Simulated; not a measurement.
## GdSi2Os2: parallel and opposed starts: cost of one run

PBEsol with U = 7.8 eV on Gd f; plane-wave spin-polarised DFT, collinear, default PAW files, self-consistent single point. The cell holds 10 atoms.

The cell is doubled to 10 atoms to hold this order.

File input.yaml:

```yaml
crystal:
  lattice:
    - [-2.0908691846, 2.0908691846, 4.8300593166]
    - [2.0908691846, -2.0908691846, 4.8300593166]
    - [4.1817383692, 4.1817383692, -9.6601186332]
  atoms:
    - { symbol: Gd, position: [0.0, 0.0, 0.0], spin: 7.0 }
    - { symbol: Gd, position: [0.0, 0.0, 0.5], spin: -7.0 }
    - { symbol: Si, position: [0.63106548, 0.63106548, 0.0] }
    - { symbol: Si, position: [0.63106548, 0.63106548, 0.5] }
    - { symbol: Si, position: [0.36893452, 0.36893452, 0.0] }
    - { symbol: Si, position: [0.36893452, 0.36893452, 0.5] }
    - { symbol: Os, position: [0.75, 0.25, 0.25] }
    - { symbol: Os, position: [0.75, 0.25, 0.75] }
    - { symbol: Os, position: [0.25, 0.75, 0.25] }
    - { symbol: Os, position: [0.25, 0.75, 0.75] }
magnetization:
  spin_polarized: true
kpoints:
  mp_grid: { grid: [16, 16, 8] }
hamiltonian:
  xc: pbesol
  hubbard:
    sites: [{ species: Gd, l: f, u_eff: 7.8 }]
    projectors: ortho-atomic
scf:
  occupations: { method: fermi_dirac, width: 0.1 }
checkpoint:
  write: ground.run
  compress: false
  write_wavefunctions: false
  write_every: 100000
```

The run is started by

```sh
> dft run input.yaml --threads 4 --pin off --max-ram 8192MiB --backend cpu --events-out ev --progress --plain --runs-dir out
```

The cutoff in use is 420 eV. For reference, a run of the same kind (5 atoms, 349 k-points, 39 bands, 1,653 plane waves and two spins; 10 SCF cycles) took 40 s and 2 GiB on the same hardware.

In doubt: warnings of the run leave room for a lower electronic state (in some of the runs), so energies may not be the lowest and differences between runs may mislead.

Q: Estimate wall time and peak memory on 4 threads of Arm Neoverse V2, shared host.

A cutoff of 420 eV is a sphere of radius 10.5 Å⁻¹, so a cell of 169 Å³ holds about V·G³/6π² = 3,301 plane waves. Symmetry cuts the 16×16×8 mesh from 2048 to 333 points. The run has 333 k-points, 78 bands, 3,295 plane waves and two spins. Taking the work of a cycle as k-points × spins × bands × plane waves, that is 3.8 times the reference, or 2.5 min at the reference's 10 cycles. The run needed as many. One copy of the wavefunctions takes 2.6 GiB at 16 bytes a coefficient, against 0.67 GiB in the reference; grids, projectors and work arrays come on top. Measured: about 1.8 min, with a peak of 6 GiB. The run was quicker than this simple count says.

[Logs and program files are shortened in this print: banners, set-up blocks, solver, clock and traceback lines can be left out without a mark of their own.]

[Logs are printed without paths, hosts, clocks, repeated set-up lines and the standing remarks that a program may print on its own settings, such as how far it seeks lower states.]

[Hosts, paths, dates, database ids (printed as entryN), source tags and the programs' standing remarks are cut or masked in the printed files.]

[Where a cell is said to come from a database of computed structures, the database is the Materials Project.]
